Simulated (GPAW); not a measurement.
**How CsPbBr3 absorbs and reflects light**

Wanted: where CsPbBr3 starts to absorb, how strongly, and its refractive index.

Method: DFT, PBE, plane-wave PAW (GPAW data sets), scalar-relativistic, RPA, optical limit, in GPAW 26.7.0.

## 1. Set-up

Symmetry: Pm-3m, No. 221, cubic system. Conventional cell: a = 5.870 Å, b = 5.870 Å, c = 5.870 Å, α = 90.00°, β = 90.00°, γ = 90.00°. Nearest to Pb lie 6 Br at 2.94 Å. Nearest to Cs lie 12 Br at 4.15 Å. Br has 2 Pb at 2.94 Å and 4 Cs at 4.15 Å nearest. Farther neighbours and most contacts between anions are not listed.

## 2. Ground state

First the ground state: is it a metal or has it a gap?

This step: DFT, PBE, plane-wave PAW (GPAW data sets), scalar-relativistic, ground state (GPAW 26.7.0).

gs.py reads:

```python
from ase import Atoms
from ase.dft.bandgap import bandgap
from gpaw import GPAW, PW, FermiDirac

atoms = Atoms(['Pb', 'Cs', 'Br', 'Br', 'Br'],
              cell=[[5.870000000000, 0.000000000000, 0.000000000000],
                    [0.000000000000, 5.870000000000, 0.000000000000],
                    [0.000000000000, 0.000000000000, 5.870000000000]],
              scaled_positions=[[0.500000000000, 0.500000000000, 0.500000000000],
                                [0.000000000000, 0.000000000000, 0.000000000000],
                                [0.500000000000, 0.500000000000, 0.000000000000],
                                [0.500000000000, 0.000000000000, 0.500000000000],
                                [0.000000000000, 0.500000000000, 0.500000000000]],
              pbc=[True, True, True])
atoms.calc = GPAW(mode=PW(500), xc='PBE', kpts={'size': (4, 4, 4), 'gamma': True},
                  occupations=FermiDirac(0.05), maxiter=150, txt='gs.txt')
print('energy (eV)', atoms.get_potential_energy())
print('Fermi level (eV)', atoms.calc.get_fermi_level())
print('valence electrons', atoms.calc.get_number_of_electrons())
print('gap (eV)', bandgap(atoms.calc, output=None)[0])
print('direct gap (eV)', bandgap(atoms.calc, direct=True, output=None)[0])
atoms.calc.write('gs.gpw')
```

The run is started by

```
$ OMP_NUM_THREADS=1 python gs.py
```

Numbers of over 12 decimals in the logs are rounded to 6 here.

Log:

```text
__  _  _
 | _ |_)|_||  |
 |__||  | ||/\| - 26.7.0

Versions:
  Python: 3.12.14
  ASE:    3.29.0
  Numpy:  2.5.5
  Scipy:  1.18.1
  Libxc:  7.0.0

Input parameters:
  mode=PW(ecut=500.0),
  kpts=MonkhorstPack(size=(4, 4, 4), gamma=True),
  maxiter=150,
  occupations=Occupations(name='fermi-dirac', width=0.05, fixmagmom=False),
  xc=XC(name='PBE')

Diagonalizing LCAO Hamiltonian
Converting LCAO to pw mode
     .-------------.
    /|             |
   / |             |
  /  |             |
 *   |             |
 |   |             |
 | Br|    Pb       |
 |   .-------------.
 |  /   Br        /
 | /      Br     /
 |/             /
 Cs------------*

Atoms  # Å, Bohr magnetons
|   | symbol |        x |        y |        z |    initial magnetic moments |
| 0 |     Pb | 2.935000 | 2.935000 | 2.935000 | ( 0.0000,  0.0000,  0.0000) |
| 1 |     Cs | 0.000000 | 0.000000 | 0.000000 | ( 0.0000,  0.0000,  0.0000) |
| 2 |     Br | 2.935000 | 2.935000 | 0.000000 | ( 0.0000,  0.0000,  0.0000) |
| 3 |     Br | 2.935000 | 0.000000 | 2.935000 | ( 0.0000,  0.0000,  0.0000) |
| 4 |     Br | 0.000000 | 2.935000 | 2.935000 | ( 0.0000,  0.0000,  0.0000) |

Unit cell  # Å
| periodic |        x |        y |        z |  lengths |    angles |
|      yes | 5.870000 | 0.000000 | 0.000000 | 5.870000 | 90.000000 |
|      yes | 0.000000 | 5.870000 | 0.000000 | 5.870000 | 90.000000 |
|      yes | 0.000000 | 0.000000 | 5.870000 | 5.870000 | 90.000000 |

Number of symmetries: 48
Symmetry operations  # r_c * U_cc + t_c -> r_c
|    | kind |            matrix            |
|  0 |  E   |  1, 0, 0,  0, 1, 0,  0, 0, 1 |
|  1 |  σ   |  1, 0, 0,  0, 1, 0,  0, 0,-1 |
|  2 |  σ   |  1, 0, 0,  0, 0, 1,  0, 1, 0 |
|  3 |  C4  |  1, 0, 0,  0, 0, 1,  0,-1, 0 |
|  4 |  C4  |  1, 0, 0,  0, 0,-1,  0, 1, 0 |
|  5 |  σ   |  1, 0, 0,  0, 0,-1,  0,-1, 0 |
|  6 |  σ   |  1, 0, 0,  0,-1, 0,  0, 0, 1 |
|  7 |  C2  |  1, 0, 0,  0,-1, 0,  0, 0,-1 |
|  8 |  σ   |  0, 1, 0,  1, 0, 0,  0, 0, 1 |
|  9 |  C2  |  0, 1, 0,  1, 0, 0,  0, 0,-1 |
| 10 |  C3  |  0, 1, 0,  0, 0, 1,  1, 0, 0 |
| 11 |  S6  |  0, 1, 0,  0, 0, 1, -1, 0, 0 |
| 12 |  S6  |  0, 1, 0,  0, 0,-1,  1, 0, 0 |
| 13 |  C3  |  0, 1, 0,  0, 0,-1, -1, 0, 0 |
| 14 |  C4  |  0, 1, 0, -1, 0, 0,  0, 0, 1 |
| 15 |  S4  |  0, 1, 0, -1, 0, 0,  0, 0,-1 |
| 16 |  C3  |  0, 0, 1,  1, 0, 0,  0, 1, 0 |
| 17 |  S6  |  0, 0, 1,  1, 0, 0,  0,-1, 0 |
| 18 |  σ   |  0, 0, 1,  0, 1, 0,  1, 0, 0 |
| 19 |  C4  |  0, 0, 1,  0, 1, 0, -1, 0, 0 |
| 20 |  C2  |  0, 0, 1,  0,-1, 0,  1, 0, 0 |
| 21 |  S4  |  0, 0, 1,  0,-1, 0, -1, 0, 0 |
| 22 |  S6  |  0, 0, 1, -1, 0, 0,  0, 1, 0 |
| 23 |  C3  |  0, 0, 1, -1, 0, 0,  0,-1, 0 |
| 24 |  S6  |  0, 0,-1,  1, 0, 0,  0, 1, 0 |
| 25 |  C3  |  0, 0,-1,  1, 0, 0,  0,-1, 0 |
| 26 |  C4  |  0, 0,-1,  0, 1, 0,  1, 0, 0 |
| 27 |  σ   |  0, 0,-1,  0, 1, 0, -1, 0, 0 |
| 28 |  S4  |  0, 0,-1,  0,-1, 0,  1, 0, 0 |
| 29 |  C2  |  0, 0,-1,  0,-1, 0, -1, 0, 0 |
| 30 |  C3  |  0, 0,-1, -1, 0, 0,  0, 1, 0 |
| 31 |  S6  |  0, 0,-1, -1, 0, 0,  0,-1, 0 |
| 32 |  C4  |  0,-1, 0,  1, 0, 0,  0, 0, 1 |
| 33 |  S4  |  0,-1, 0,  1, 0, 0,  0, 0,-1 |
| 34 |  S6  |  0,-1, 0,  0, 0, 1,  1, 0, 0 |
| 35 |  C3  |  0,-1, 0,  0, 0, 1, -1, 0, 0 |
| 36 |  C3  |  0,-1, 0,  0, 0,-1,  1, 0, 0 |
| 37 |  S6  |  0,-1, 0,  0, 0,-1, -1, 0, 0 |
| 38 |  σ   |  0,-1, 0, -1, 0, 0,  0, 0, 1 |
| 39 |  C2  |  0,-1, 0, -1, 0, 0,  0, 0,-1 |
| 40 |  σ   | -1, 0, 0,  0, 1, 0,  0, 0, 1 |
| 41 |  C2  | -1, 0, 0,  0, 1, 0,  0, 0,-1 |
| 42 |  C2  | -1, 0, 0,  0, 0, 1,  0, 1, 0 |
| 43 |  S4  | -1, 0, 0,  0, 0, 1,  0,-1, 0 |
| 44 |  S4  | -1, 0, 0,  0, 0,-1,  0, 1, 0 |
| 45 |  C2  | -1, 0, 0,  0, 0,-1,  0,-1, 0 |
| 46 |  C2  | -1, 0, 0,  0,-1, 0,  0, 0, 1 |
| 47 |  i   | -1, 0, 0,  0,-1, 0,  0, 0,-1 |

BZ-sampling:
  Number of BZ points: 64
  Number of IBZ points: 10

  Monkhorst-Pack size: [4, 4, 4]
  Monkhorst-Pack shift: [0.125, 0.125, 0.125]

K-points  # in reciprocal-cell coordinates
|   |                                coordinates |     weight |
| 0 | (  0.00000000,   0.00000000,   0.00000000) | 0.01562500 |
| 1 | (  0.25000000,   0.00000000,   0.00000000) | 0.09375000 |
| 2 | (  0.25000000,   0.25000000,   0.00000000) | 0.18750000 |
| 3 | (  0.25000000,   0.25000000,   0.25000000) | 0.12500000 |
| 4 | (  0.50000000,   0.00000000,   0.00000000) | 0.04687500 |
| 5 | (  0.50000000,   0.25000000,   0.00000000) | 0.18750000 |
| 6 | (  0.50000000,   0.25000000,   0.25000000) | 0.18750000 |
| 7 | (  0.50000000,   0.50000000,   0.00000000) | 0.04687500 |
| 8 | (  0.50000000,   0.50000000,   0.25000000) | 0.09375000 |
| 9 | (  0.50000000,   0.50000000,   0.50000000) | 0.01562500 |

Plane wave coefficients: 5216
Cutoff: 500.0 eV

Spin-components: 1 (collinear spins)
Bands:           26
Projectors:      26
Spin-degeneracy: 2
Datatype:        complex128

Parallelization:
  kpt:    1
  domain: 1
  band:   1

Density:
  Valence electrons: 44.0
  Components: 1
  Grid points: [32 32 32]
  Charge: 0.0  # |e|

Potential:
  Grid points: [32 32 32]

species:
  Pb:
    name:    Lead
    id:
    Z:       82.0
    valence: 14
    core:    68
    charge:  0.0  # [|e|]
    compensation charges:
      type: gauss
      rc: 0.38  # [Å]
      lmax: 2
    cutoffs:
      filter: 2.36  # [Å]
      core: 2.43  # [Å]
    projectors
    | kind |    occ | energy [eV] | rcut [Å] |
    |   6s |  2.000 |     -11.969 |    1.259 |
    |   6p |  2.000 |      -3.506 |    1.275 |
    |   5d | 10.000 |     -21.211 |    1.217 |
    |    s |        |      15.243 |    1.259 |
    |    p |        |      23.705 |    1.275 |
    |    d |        |       6.001 |    1.217 |

    Using partial waves for Pb as LCAO basis

  Cs:
    name:    Caesium
    id:
    Z:       55.0
    valence: 9
    core:    46
    charge:  0.0  # [|e|]
    compensation charges:
      type: gauss
      rc: 0.33  # [Å]
      lmax: 2
    cutoffs:
      filter: 2.06  # [Å]
      core: 2.51  # [Å]
    projectors
    | kind |    occ | energy [eV] | rcut [Å] |
    |   5s |  2.000 |     -26.706 |    1.164 |
    |   6s |  1.000 |      -2.085 |    1.164 |
    |   5p |  6.000 |     -13.523 |    1.058 |
    |    p |        |      13.688 |    1.058 |
    |    d |        |       0.000 |    1.058 |

    Using partial waves for Cs as LCAO basis

  Br:
    name:    Bromine
    id:
    Z:       35.0
    valence: 7
    core:    28
    charge:  0.0  # [|e|]
    compensation charges:
      type: gauss
      rc: 0.35  # [Å]
      lmax: 2
    cutoffs:
      filter: 1.98  # [Å]
      core: 2.38  # [Å]
    projectors
    | kind |    occ | energy [eV] | rcut [Å] |
    |   4s |  2.000 |     -20.121 |    1.111 |
    |   4p |  5.000 |      -7.861 |    1.111 |
    |    s |        |       7.091 |    1.111 |
    |    p |        |      19.351 |    1.111 |
    |    d |        |       0.000 |    1.111 |

    Using partial waves for Br as LCAO basis

Reference energy: -991781.283038  # eV

eigensolver:
  PPCG
  Converge bands: occupied
  niter=2

density mixing:
  MSR1-Mixer
  Pratt-step length: 0.05
  Maximum mixing coefficient: 0.75
  Old densities: 10
  SVD Regularization: 0.005
  Good broyden scale: 1.0
  Trust region scale: 1.0
  Backstep threshold: 4.0
  History deletion threshold: 6.0
  Fourier metric: weight=20.0, sigma=0.015

occupation numbers:
  Fermi-Dirac:
    width: 0.0500  # eV

poisson solver:
  ecut: 4000.0  # eV

xc functional:
  name: PBE with 2 nearest neighbor stencil

convergence criteria:
- Maximum [total energy] change in last 3 cyles: 0.0005 eV / valence electron
- Maximum integral of absolute [dens]ity change: 0.0001 electrons / valence electron
- Maximum integral of absolute [eigenst]ate change: 4e-08 eV^2 / valence electron
maximum number of iterations: 150

SCF iterations
|iter     |      energy | eigst |  dens |
|iter:   1||  -16.492032 | -0.19 |       |
|iter:   2||  -16.389336 | -2.06 | -1.28 |
|iter:   3||  -15.936628 | -1.51 | -1.32 |
|iter:   4||  -15.937153 | -3.31 | -1.89 |
|iter:   5||  -15.938979c| -4.37 | -2.31 |
|iter:   6||  -15.939159c| -5.27 | -3.04 |
|iter:   7||  -15.939174c| -6.33 | -3.63 |
|iter:   8||  -15.939175c| -7.19 | -4.30c|
|iter:   9||  -15.939175c| -8.25c| -5.12c|

Converged in 9 steps
SCF loop duration: 17.071 s (1.897 s/step)
Energy contributions relative to reference atoms: (reference = -991781.283038)

Energy contributions:
  Kinetic:          35.604873
  Coulomb:         -35.173959
  Zero:             -0.147323
  External:          0.000000
  Xc:              -16.222767
  Entropy:          -0.000000
  Spinorbit:         0.000000
  ----------------------------
  Free energy:     -15.939175
  Extrapolated:    -15.939175

dipole moment: (-56.347309, -56.347309, -56.347309)  # |e|*Ang

Fermi level: 3.401
Eigenvalues  # (at kpt = [0.000, 0.000, 0.000])
| band index |      eig [eV] | occ [0-2] |
|          0 |       -18.818 |     2.000 |
|        ... |               |           |
|         14 |        -1.711 |     2.000 |
|         15 |        -1.711 |     2.000 |
|         16 |         0.473 |     2.000 |
|         17 |         0.473 |     2.000 |
|         18 |         0.473 |     2.000 |
|         19 |         0.590 |     2.000 |
|         20 |         0.590 |     2.000 |
|         21 |         0.590 |     2.000 |
|         22 |         5.655 |     0.000 |
|         23 |         8.643 |     0.000 |
|         24 |         8.643 |     0.000 |
|         25 |         8.643 |     0.000 |

Gap: 1.466 eV
Transition (v -> c):
  (s=0, k=9, n=21, [0.50, 0.50, 0.50]) -> (s=0, k=9, n=22, [0.50, 0.50, 0.50])
No difference between direct/indirect transitions

--- standard output ---
energy (eV) -15.939175
Fermi level (eV) 3.400608
valence electrons 44.0
gap (eV) 1.466113
direct gap (eV) 1.466113
```

Elapsed: 19 s, on 1 thread of Arm Neoverse V2, shared host; peak memory 0.21 GiB.

This step gave:

```
energy                 : -15.94 eV
Fermi energy           : 3.401 eV
gap on the k-mesh      : 1.466 eV
direct gap on the mesh : 1.466 eV
electrons              : 44
```

There is a gap, 1.47 eV on this mesh (points off the mesh can give less), so no carriers' term is needed.

## 3. Bands for the response

The response needs many more empty bands than the density does.

This step: DFT, PBE, plane-wave PAW (GPAW data sets), scalar-relativistic, bands at fixed density (GPAW 26.7.0).

nscf.py reads:

```python
from ase.dft.bandgap import bandgap
from gpaw import GPAW, FermiDirac

calc = GPAW('gs.gpw').fixed_density(kpts={'size': (5, 5, 5), 'gamma': True}, nbands=115, convergence={'bands': 109},
                                    occupations=FermiDirac(0.001), txt='nscf.txt')
print('gap (eV)', bandgap(calc, output=None)[0])
print('direct gap (eV)', bandgap(calc, direct=True, output=None)[0])
print('top band over the Fermi level (eV)', min(calc.get_eigenvalues(kpt=k)[108] for k in range(len(calc.get_ibz_k_points()))) - calc.get_fermi_level())
calc.write('full.gpw', mode='all')
```

The run is started by

```
$ OMP_NUM_THREADS=1 python nscf.py
```

Log:

```text
Diagonalizing LCAO Hamiltonian
Converting LCAO to pw mode
convergence criteria:
- Maximum integral of absolute [eigenst]ate change: 4e-08 eV^2 / valence electron
maximum number of iterations: 150

SCF iterations
|iter     |      energy | eigst |  dens |
|iter:   1||             | +3.81 |       |
|iter:   2||             | +2.61 |       |
|iter:   3||             | +1.74 |       |
|iter:   4||             | +0.88 |       |
|iter:   5||             | +0.33 |       |
|iter:   6||             | -0.17 |       |
|iter:   7||             | -0.61 |       |
|iter:   8||             | -1.04 |       |
|iter:   9||             | -1.42 |       |
|iter:  10||             | -1.86 |       |
|iter:  11||             | -2.28 |       |
|iter:  12||             | -2.73 |       |
|iter:  13||             | -3.14 |       |
|iter:  14||             | -3.57 |       |
|iter:  15||             | -3.95 |       |
|iter:  16||             | -4.37 |       |
|iter:  17||             | -4.72 |       |
|iter:  18||             | -5.13 |       |
|iter:  19||             | -5.49 |       |
|iter:  20||             | -5.90 |       |
|iter:  21||             | -6.28 |       |
|iter:  22||             | -6.64 |       |
|iter:  23||             | -6.97 |       |
|iter:  24||             | -7.29 |       |
|iter:  25||             | -7.32 |       |
|iter:  26||             | -7.64c|       |
SCF steps: 26
  __  _  _
 | _ |_)|_||  |
 |__||  | ||/\| - 26.7.0

Versions:
  Python: 3.12.14
  ASE:    3.29.0
  Numpy:  2.5.5
  Scipy:  1.18.1
  Libxc:  7.0.0

Input parameters:
  mode=PW(ecut=500.0),
  convergence={'bands': 109},
  gpts=array([32, 32, 32]),
  kpts=MonkhorstPack(size=(5, 5, 5), gamma=True),
  maxiter=150,
  nbands=115,
  occupations=Occupations(name='fermi-dirac', width=0.001, fixmagmom=False),
  parallel={},
  xc=XC(name='PBE')

--- standard output ---
gap (eV) 2.597888
direct gap (eV) 2.597888
top band over the Fermi level (eV) 28.200812
```

Elapsed: 3.4 min, on 1 thread; peak memory 0.32 GiB.

Read-outs, printed or worked out from the files:

```
gap on the k-mesh      : 2.598 eV
direct gap on the mesh : 2.598 eV
```

(Part 1 of 2 ends here.)

[Machine, clock and banner lines and Python warnings are left out of the logs.]

[Logs are printed without paths, hosts, clocks, repeated set-up lines and the standing remarks that a program may print on its own settings, such as how far it seeks lower states.]

[Hosts, paths, dates, database ids (printed as entryN), source tags and the programs' standing remarks are cut or masked in the printed files.]
